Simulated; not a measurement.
# Moving the knobs of a GW run on GaN (P6_3mc)

Aim: change settings of a G0W0 run on GaN (P6_3mc) and see what moves.

Method: G0W0 on PBE, plane waves, PAW.

The database entry behind the starting cell differs from later determinations by our own check (about 0.3 % short, ideal inner coordinate), so it need not match the best structure at ambient conditions.

## Step 1: The structure

Symmetry: P6_3mc, No. 186, hexagonal system. Conventional cell: a = 3.180 Å, b = 3.180 Å, c = 5.166 Å, α = 90.00°, β = 90.00°, γ = 120.00°. Nearest to Ga lie 4 N at 1.94 to 1.95 Å. Nearest to N lie 4 Ga at 1.94 to 1.95 Å. Farther neighbours and most contacts between anions are not listed.

The cell and positions come from the Crystallography Open Database and are kept as given unless a step says otherwise. The default PAW set here is soft_2. Its files were made with PBE.

## Step 2: The base run: 6×6×2 mesh, 135 empty bands, screening to 120 eV

Now the one-shot GW correction: screening in the RPA, then the self-energy of the levels asked for.

input.yaml reads:

```yaml
crystal:
  lattice:
    - [3.18, 0.0, 0.0]
    - [-1.59, 2.753960784, 0.0]
    - [0.0, 0.0, 5.166]
  atoms:
    - { symbol: Ga, position: [0.3333333333, 0.6666666667, 0.0] }
    - { symbol: Ga, position: [0.6666666667, 0.3333333333, 0.5] }
    - { symbol: "N", position: [0.3333333333, 0.6666666667, 0.375] }
    - { symbol: "N", position: [0.6666666667, 0.3333333333, 0.875] }
kpoints:
  mp_grid: { grid: [6, 6, 2] }
hamiltonian:
  xc: pbe
scf:
  occupations: { method: fixed }
gw:
  n_empty_bands: 135
  ecut_chi: 120
  qp_bands: [v2, c2]
  qp_kpoints: band_edges
  screening: { model: contour_deformation }
```

The run is started by

```
$ dft run input.yaml --threads 3 --pin off --max-ram 92160MiB --backend cuda --events-out ev --progress --plain --runs-dir out --devices 1 --max-vram 13GiB  # rebuilt from the run's record
```

Numbers of over 12 decimals in the logs are rounded to 6 here.

What it wrote:

```text
GPUs: using 1 of 1 available (devices: 1).
Engine: dft, x86_64-unknown-linux-gnu
Pseudopotentials: kind: paw
Pseudopotential: Ga, paw, valence charge 13, recommended cutoff 420 eV (normal), Ga.paw
Pseudopotential: N, paw, valence charge 5, recommended cutoff 420 eV (normal), N.paw
Functional definition: PBE
  parameter kappa = 0.804
  parameter beta = 0.066725
  exchange = pbe_x(kappa = kappa, mu = beta*pi^2/3)
  correlation = pbe_c(beta = beta)
device memory: the entry about to start is reckoned to put 0.6 GiB on a device that reports 46.7 GiB free (of which the cap on the GPU budget leaves the run 13.0 GiB)
GPU FFT provider: cuFFT
GPU libraries: cuBLAS 13.8.2, cuFFT 12.4.0, cuSOLVER 12.3.4
Crystal: 4 atoms, lattice volume = 45.242 Å³
Basis set: ecut = 420 eV, 881 PW (Γ)
Bands: 22, of which v1, the nominal top of the filled ones, is band 18 counted from 1 (17 counted from 0)
Symmetry: 12 space group operations
Space group: P63mc (ITA 186), of the structure as read, at distance tolerance 3.6e-5 Å
k-points: 14 of 72
Non-local potential: Ga, projectors of the file, l = 0: 2, l = 1: 2, l = 2: 3, l = 3: 1
Non-local potential: N, projectors of the file, l = 0: 2, l = 1: 2, l = 2: 1
PAW form: soft (Blöchl's): semilocal exchange-correlation on the pseudo side does not see the compensation charge
PAW one-centre angular grid: Ga, 590 points (default); XC on 64 Gauss nodes
PAW one-centre angular grid: N, 110 points (default); XC on 64 Gauss nodes
Initial density: superposition of atomic densities (neutral atoms: chi_scale 0, normalization atom), corrected by the library's trained network
Initial wavefunctions: pseudopotential atomic-orbital guess
GPU buffer pool allocated for 20736 grid points (all kernels)
GPU transforms: local potential and band sums: pruned to the plane-wave sphere, on 24×24×36
Functional: x = pbe(κ = 0.804, μ = 0.219515), c = pbe(β = 0.066725)
SCF iter   1: F=—  HF=-8335.790438 eV  |F-HF|=—  |Δ(HF+E_count)|=         —  Δρ=8.13e-4  dr2=1.43e-4  ethr=1.77e-3  ⟨swp⟩=4.4  Hψ=1129  notcnv=0  defer=16
preconditioner: auto → Resta (q_TF=auto, 2.626 Å⁻¹)  ε∞=5.0  [insulator: Δε(μ)=1.958 eV  Ē_g=16.645 eV  n_scr=22 (ndim 8)  ℏωp=33.1 eV  f_vac=0.008  ε∞_Penn≈5.0]
SCF iter   2: F=—  HF=-8335.791031 eV  |F-HF|=—  |Δ(HF+E_count)|=   5.93e-4  Δρ=4.05e-4  dr2=2.49e-5  ethr=3.97e-7  ⟨swp⟩=2.4  Hψ=709  notcnv=0  defer=27
SCF iter   3: F=—  HF=-8335.791152 eV  |F-HF|=—  |Δ(HF+E_count)|=   1.21e-4  Δρ=1.84e-4  dr2=6.50e-6  ethr=6.91e-8  ⟨swp⟩=2.0  Hψ=551  notcnv=0  defer=14
SCF iter   4: F=—  HF=-8335.791179 eV  |F-HF|=—  |Δ(HF+E_count)|=   2.69e-5  Δρ=5.25e-5  dr2=8.95e-7  ethr=1.81e-8  ⟨swp⟩=2.0  Hψ=550  notcnv=0  defer=27
[...]
E_nonlocal   = 948.887015
  E_hartree    = 1791.476564
  E_xc         = -257.969850
  E_vxc        = -268.782584  (∫ρ·V_xc dr)
  E_paw        = -4240.780544  (= ΣΔE_a)
  E_vpaw       = -874.782861  (= ΣTr[D̂ρ^β])
  E_aug_tail   = 0.000054  (compensation charges beyond the density's cutoff)
  E_ewald      = -3183.826728
  E_smearing   = -0.000000  (= −TS)
  E_closure    = -0.000000  (closes the sum)
  Σ components = -8335.791182   (vs F -8335.791182, Δ=0.00e0)
--- Band table (eV; the first three rows and the last of 14) ---
  k-point 0: bands = [... 14 lower, 8.7911, 9.7944, 9.8529, 9.8529, 11.8174, 14.1551, 19.1069, 19.7820]
  k-point 1: bands = [... 14 lower, 9.3083, 9.3083, 9.3083, 9.3083, 14.1435, 14.1435, 18.3988, 18.3988]
  k-point 2: bands = [... 14 lower, 8.1324, 8.2777, 9.5023, 9.6142, 13.3365, 15.4337, 18.0424, 18.8160]
  k-point 13: bands = [... 14 lower, 5.6271, 5.6271, 8.3467, 8.3467, 16.3481, 16.3481, 17.1828, 17.1828]
--- G₀W₀: contour deformation, 6 samples at zero and on the imaginary axis and 1 off it, 72 q-points, 135 empty bands' worth ---
  eigenvalues of the whole cell's RPA ε∞ on this k-mesh (on a slab, of 1 + 4πα/V) = 6.3194, 6.3194, 6.4109; static W/v taken at q = 0 is 0.156974
  bands read: the sum over 153 bands ends inside a degenerate multiplet in 8 slots, whose members it reads at an even weight; the widest, k=1: bands 153 to 156 (counted from 1) at 1/4 each
  gw.qp_kpoints: band_edges: 11 of 14 stored k-points solved, in 1 pass; an edge of the gap read off the rows below is read off those points alone
    valence top: of the k-points left out ik 8 came nearest to being solved in a further pass, in band 18 (counted from 1, as in the quasiparticle table): it holds the edge there only if its correction is more favourable than any solved in that band by at least 0.934 eV; those differ by 0.315 eV
    conduction bottom: of the k-points left out ik 8 came nearest to being solved in a further pass, in band 19 (counted from 1, as in the quasiparticle table): it holds the edge there only if its correction is more favourable than any solved in that band by at least 2.645 eV; those differ by 0.564 eV
    ik  band        ε_KS         Σx   Σc(E_QP)       V_xc       Z   E_QP_lin       E_QP  E_QP is
     0    17      9.8529   -23.9158     3.1038   -20.3064  0.7684     9.3432     9.3473  root
     0    18      9.8529   -23.9158     3.1038   -20.3064  0.7684     9.3432     9.3473  root
     0    19     11.8174   -11.4480    -3.7354   -15.7842  0.8007    12.4233    12.4181  root
     0    20     14.1551   -10.2138    -4.4112   -15.3187  0.8075    14.8567    14.8488  root
     1    17      9.3083   -23.4605     3.2557   -19.6293  0.7672     8.7271     8.7329  root
     1    18      9.3083   -23.4605     3.2557   -19.6293  0.7672     8.7271     8.7329  root
     1    19     14.1435   -10.8500    -4.2949   -15.8889  0.7949    14.8968    14.8874  root
     1    20     14.1435   -10.8500    -4.2949   -15.8889  0.7949    14.8968    14.8874  root
[...]
13    17      8.3467   -22.4323     3.4769   -18.3051  0.7618     7.6883     7.6965  root
    13    18      8.3467   -22.4323     3.4769   -18.3051  0.7618     7.6883     7.6965  root
    13    19     16.3481    -9.4783    -4.8274   -14.9900  0.8001    17.0420    17.0324  root
    13    20     16.3481    -9.4783    -4.8274   -14.9900  0.8001    17.0420    17.0324  root
[key lines of the parts left out:]
SCF converged after 6 iterations
Free energy (F): -8335.791182 eV
Fermi energy:    9.852939 eV
```

It took 9.8 s on 1 × NVIDIA H100 80GB HBM3 (shared by 6 runs) with 3 threads of AMD EPYC 7R13 (Zen 3), shared host; peak memory 1.1 GiB; 11 s of CPU time.

In the SCF lines HF is the Harris–Foulkes energy and dr2 the Hartree energy of the density residual, in eV; the loop may stop once dr2 is under the threshold and the program's other checks hold. Hψ counts applications of the Hamiltonian.

This step gave:

```yaml
bands_summed: 153
rpa_eps_infinity_on_this_mesh_eigenvalues: 6.319, 6.319, 6.411
plane_waves_in_the_screening_matrix: 135
q_points_in_the_mesh: 72
g0w0_gap_on_the_mesh: 3.071 eV
k_of_the_valence_top: 0, 0, 0
k_of_the_conduction_bottom: 0, 0, 0
starting_gap_on_the_mesh: 1.964 eV
z_at_the_valence_top: 0.7684
z_at_the_conduction_bottom: 0.8007
least_direct_g0w0_gap_on_the_computed_points: 3.071 eV
```

The gap on the mesh goes from 1.96 eV to 3.07 eV, a correction of +1.11 eV. Between the two edge states, bare exchange in place of the xc potential would open the gap by 7.95 eV, and correlation takes back 6.84 eV.

## Step 3: Variant: accuracy level

input.yaml, as its differences from that of step 2:

```diff
@@ -17,4 +17,4 @@
 gw:
-  n_empty_bands: 135
-  ecut_chi: 120
+  n_empty_bands: 102
+  ecut_chi: 100
   qp_bands: [v2, c2]
@@ -22 +22,2 @@
   screening: { model: contour_deformation }
+accuracy: low
```

What it wrote:

```text
settings of this run that can trade accuracy for cost: accuracy: low. Do not mix this run's numbers with those of runs without the same settings; the input reference describes each key
GPUs: using 1 of 1 available (devices: 1).
[...]
GPU FFT provider: cuFFT
GPU libraries: cuBLAS 13.8.2, cuFFT 12.4.0, cuSOLVER 12.3.4
Crystal: 4 atoms, lattice volume = 45.242 Å³
Basis set: ecut = 420 eV, 881 PW (Γ)
Bands: 22, of which v1, the nominal top of the filled ones, is band 18 counted from 1 (17 counted from 0)
[... 1 set-up line as in the run before ...]
[...]
k-points: 14 of 72
[...]
GPU buffer pool allocated for 20736 grid points (all kernels)
[...]
SCF iter   1: F=—  HF=-8335.790438 eV  |F-HF|=—  |Δ(HF+E_count)|=         —  Δρ=8.13e-4  dr2=1.43e-4  ethr=1.77e-3  ⟨swp⟩=4.4  Hψ=1129  notcnv=0  defer=16
[...]
SCF iter   6: F=-8335.791182 eV  HF=-8335.791182 eV  |F-HF|=3.05e-9  |Δ(HF+E_count)|=   2.34e-7  Δρ=5.44e-6  dr2=1.20e-8  ethr=2.78e-10  ⟨swp⟩=4.1  Hψ=943  notcnv=0
SCF 1 converged in 6 iterations: F = -8335.791182 eV  dr2 = 1.20e-8
[...]
NSCF: frozen V_eff on 14 k-points, pencils in batches of 32, up to order 88
[...]
NSCF: frozen V_eff on 14 k-points
G₀W₀ screening: q 1/14
[... further progress lines ...]
SCF converged after 6 iterations
Free energy (F): -8335.791182 eV
[...]
Internal energy: -8335.791182 eV  (E = F + TS)
E sigma→0 (E₀):  -8335.791182 eV
Fermi energy:    9.852939 eV
[...]
--- Band table (eV; the first three rows and the last of 14) ---
  k-point 0: bands = [... 14 lower, 8.7911, 9.7944, 9.8529, 9.8529, 11.8174, 14.1551, 19.1069, 19.7820]
  k-point 1: bands = [... 14 lower, 9.3083, 9.3083, 9.3083, 9.3083, 14.1435, 14.1435, 18.3988, 18.3988]
  k-point 2: bands = [... 14 lower, 8.1324, 8.2777, 9.5023, 9.6142, 13.3365, 15.4337, 18.0424, 18.8160]
  k-point 13: bands = [... 14 lower, 5.6271, 5.6271, 8.3467, 8.3467, 16.3481, 16.3481, 17.1828, 17.1828]
[...]
0    17      9.8529   -23.9158     3.2056   -20.3064  0.7697     9.4466     9.4491  root
     0    18      9.8529   -23.9158     3.2056   -20.3064  0.7697     9.4466     9.4491  root
     0    19     11.8174   -11.4480    -3.6482   -15.7842  0.8016    12.5123    12.5053  root
     0    20     14.1551   -10.2138    -4.3246   -15.3187  0.8080    14.9458    14.9354  root
     1    17      9.3083   -23.4605     3.3553   -19.6293  0.7683     8.8287     8.8325  root
     1    18      9.3083   -23.4605     3.3553   -19.6293  0.7683     8.8287     8.8325  root
     1    19     14.1435   -10.8500    -4.1974   -15.8889  0.7956    14.9975    14.9849  root
     1    20     14.1435   -10.8500    -4.1974   -15.8889  0.7956    14.9975    14.9849  root
[...]
13    17      8.3467   -22.4323     3.5755   -18.3051  0.7627     7.7893     7.7950  root
    13    18      8.3467   -22.4323     3.5755   -18.3051  0.7627     7.7893     7.7950  root
    13    19     16.3481    -9.4783    -4.7501   -14.9900  0.8003    17.1221    17.1097  root
    13    20     16.3481    -9.4783    -4.7501   -14.9900  0.8003    17.1221    17.1097  root
```

Run time: 6.3 s. Hardware: 1 × NVIDIA H100 80GB HBM3 (shared by 6 runs) with 3 threads; peak memory 1.1 GiB; 9.2 s of CPU time.

The G0W0 gap on the mesh is 3.056 eV.

Against the base:

| setting | base | variant |
| --- | --- | --- |
| empty bands | 135 | 102 |
| screening cutoff (eV) | 120 | 100 |
| accuracy | - | low |

| quantity | variant | base |
| --- | --- | --- |
| starting gap on the mesh | 1.964 | 1.964 |
| G0W0 gap on the mesh | 3.056 | 3.071 |
| least direct G0W0 gap on the computed points | 3.056 | 3.071 |
| Z at the valence top | 0.770 | 0.768 |
| Z at the conduction bottom | 0.802 | 0.801 |

## Step 4: Variant: wider window of levels

input.yaml, as its differences from that of step 3:

```diff
@@ -19,5 +19,4 @@
   ecut_chi: 100
-  qp_bands: [v2, c2]
-  qp_kpoints: band_edges
+  qp_bands: [v6, c6]
+  qp_kpoints: [[0, 0, 0]]
   screening: { model: contour_deformation }
-accuracy: low
```

What it wrote:

```text
GPUs: using 1 of 1 available (devices: 1).
[...]
GPU FFT provider: cuFFT
GPU libraries: cuBLAS 13.8.2, cuFFT 12.4.0, cuSOLVER 12.3.4
Crystal: 4 atoms, lattice volume = 45.242 Å³
Basis set: ecut = 420 eV, 881 PW (Γ)
Bands: 22, of which v1, the nominal top of the filled ones, is band 18 counted from 1 (17 counted from 0)
[... 1 set-up line as in the run before ...]
[...]
k-points: 14 of 72
[...]
GPU buffer pool allocated for 20736 grid points (all kernels)
[...]
SCF iter   1: F=—  HF=-8335.790438 eV  |F-HF|=—  |Δ(HF+E_count)|=         —  Δρ=8.13e-4  dr2=1.43e-4  ethr=1.77e-3  ⟨swp⟩=4.4  Hψ=1129  notcnv=0  defer=16
[...]
SCF iter   6: F=-8335.791182 eV  HF=-8335.791182 eV  |F-HF|=3.05e-9  |Δ(HF+E_count)|=   2.34e-7  Δρ=5.44e-6  dr2=1.20e-8  ethr=2.78e-10  ⟨swp⟩=4.1  Hψ=943  notcnv=0
SCF 1 converged in 6 iterations: F = -8335.791182 eV  dr2 = 1.20e-8
[...]
G₀W₀ screening: q 1/14
[... further progress lines ...]
SCF converged after 6 iterations
Free energy (F): -8335.791182 eV
[...]
Internal energy: -8335.791182 eV  (E = F + TS)
E sigma→0 (E₀):  -8335.791182 eV
Fermi energy:    9.852939 eV
[...]
--- Band table (eV; the first three rows and the last of 14) ---
  k-point 0: bands = [... 14 lower, 8.7911, 9.7944, 9.8529, 9.8529, 11.8174, 14.1551, 19.1069, 19.7820]
  k-point 1: bands = [... 14 lower, 9.3083, 9.3083, 9.3083, 9.3083, 14.1435, 14.1435, 18.3988, 18.3988]
  k-point 2: bands = [... 14 lower, 8.1324, 8.2777, 9.5023, 9.6142, 13.3365, 15.4337, 18.0424, 18.8160]
  k-point 13: bands = [... 14 lower, 5.6271, 5.6271, 8.3467, 8.3467, 16.3481, 16.3481, 17.1828, 17.1828]
[...]
0    13      2.7098   -20.2999     4.9530   -14.5864  0.6880     1.9294     1.9492  root
     0    14      8.7911   -22.9713     3.4494   -18.9935  0.7667     8.2578     8.2628  root
     0    15      8.7911   -22.9713     3.4494   -18.9935  0.7667     8.2578     8.2628  root
     0    16      9.7944   -23.9599     3.3408   -20.1880  0.7680     9.3602     9.3633  root
     0    17      9.8529   -23.9158     3.2048   -20.3064  0.7697     9.4458     9.4484  root
     0    18      9.8529   -23.9158     3.2048   -20.3064  0.7697     9.4458     9.4484  root
     0    19     11.8174   -11.4480    -3.6487   -15.7842  0.8017    12.5118    12.5048  root
     0    20     14.1551   -10.2138    -4.3250   -15.3187  0.8079    14.9454    14.9350  root
     0    21     19.1069    -9.1623    -5.7657   -15.9157  0.7449    20.1234    20.0946  root
     0    22     19.7820    -7.8539    -5.1535   -13.7457  0.7911    20.5311    20.5203  root
     0    23     19.7820    -7.8539    -5.1535   -13.7457  0.7911    20.5311    20.5203  root
     0    24     20.7058    -7.7909    -5.3618   -13.9842  0.7901    21.5521    21.5373  root
```

It took 4.2 s on 1 × NVIDIA H100 80GB HBM3 (shared by 6 runs) with 3 threads; peak memory 1 GiB.

Absolute levels on the run's own zero. QP, by row:

| k index | band | KS (eV) | Sigma_x (eV) | Sigma_c (eV) | Vxc (eV) | Z | QP linearised (eV) | QP (eV) | source | doubts |
| --- | --- | --- | --- | --- | --- | --- | --- | --- | --- | --- |
| 0 | 13 | 2.71 | -20.3 | 4.953 | -14.59 | 0.688 | 1.929 | 1.949 | root |  |
| 0 | 14 | 8.791 | -22.97 | 3.449 | -18.99 | 0.7667 | 8.258 | 8.263 | root |  |
| 0 | 15 | 8.791 | -22.97 | 3.449 | -18.99 | 0.7667 | 8.258 | 8.263 | root |  |
| 0 | 16 | 9.794 | -23.96 | 3.341 | -20.19 | 0.768 | 9.36 | 9.363 | root |  |
| 0 | 17 | 9.853 | -23.92 | 3.205 | -20.31 | 0.7697 | 9.446 | 9.448 | root |  |
| 0 | 18 | 9.853 | -23.92 | 3.205 | -20.31 | 0.7697 | 9.446 | 9.448 | root |  |
| 0 | 19 | 11.82 | -11.45 | -3.649 | -15.78 | 0.8017 | 12.51 | 12.5 | root |  |
| 0 | 20 | 14.16 | -10.21 | -4.325 | -15.32 | 0.8079 | 14.95 | 14.94 | root |  |
| 0 | 21 | 19.11 | -9.162 | -5.766 | -15.92 | 0.7449 | 20.12 | 20.09 | root |  |
| 0 | 22 | 19.78 | -7.854 | -5.154 | -13.75 | 0.7911 | 20.53 | 20.52 | root |  |
| 0 | 23 | 19.78 | -7.854 | -5.154 | -13.75 | 0.7911 | 20.53 | 20.52 | root |  |
| 0 | 24 | 20.71 | -7.791 | -5.362 | -13.98 | 0.7901 | 21.55 | 21.54 | root |  |

Against the base:

| setting | base | variant |
| --- | --- | --- |
| empty bands | 135 | 102 |
| screening cutoff (eV) | 120 | 100 |
| levels asked | v2 to c2 | v6 to c6 |
| points asked | band edges | [[0, 0, 0]] |

## Step 5: Results

| Item | Value |
| --- | --- |
| base | 3.07 eV, 9.8 s |
| accuracy level | 3.06 eV, 6.3 s |
| wider window of levels | direct gap at the listed points 3.06 eV, 4.2 s |

**Reading.** Accuracy level: the gap moves by −0.01 eV. The variant differs from the base in empty bands, screening cutoff and accuracy together, so the change can't be laid to one of them. Wider window of levels: only the listed points were computed; the least direct gap there is 3.06 eV, with empty bands, screening cutoff, levels asked and points asked changed against the base. All runs here use a coarse mesh and modest cutoffs; they test settings and are not final values. The 6×6×2 mesh is coarse for this cell (its supercell is 10 Å along the shortest edge). The RPA ε∞ on it, from the PBE start, is 6.32 and 6.41; such meshes misread the long-range screening, most where the gap is narrow. The many-body steps are scalar-relativistic: spin-orbit coupling is not in them.

[Paths, hosts, dates, memory and timing lines, banners, echoed tables and standing remarks are left out of the program output.]

[Logs are printed without paths, hosts, clocks, repeated set-up lines and the standing remarks that a program may print on its own settings, such as how far it seeks lower states.]

[Runs of the session that timed out or met a known fault of the program may be left out.]

[Cells called generated may have been cut or substituted from an entry of the Crystallography Open Database or the Materials Project.]

[Hosts, paths, dates, database ids (printed as entryN), source tags and the programs' standing remarks are cut or masked in the printed files.]
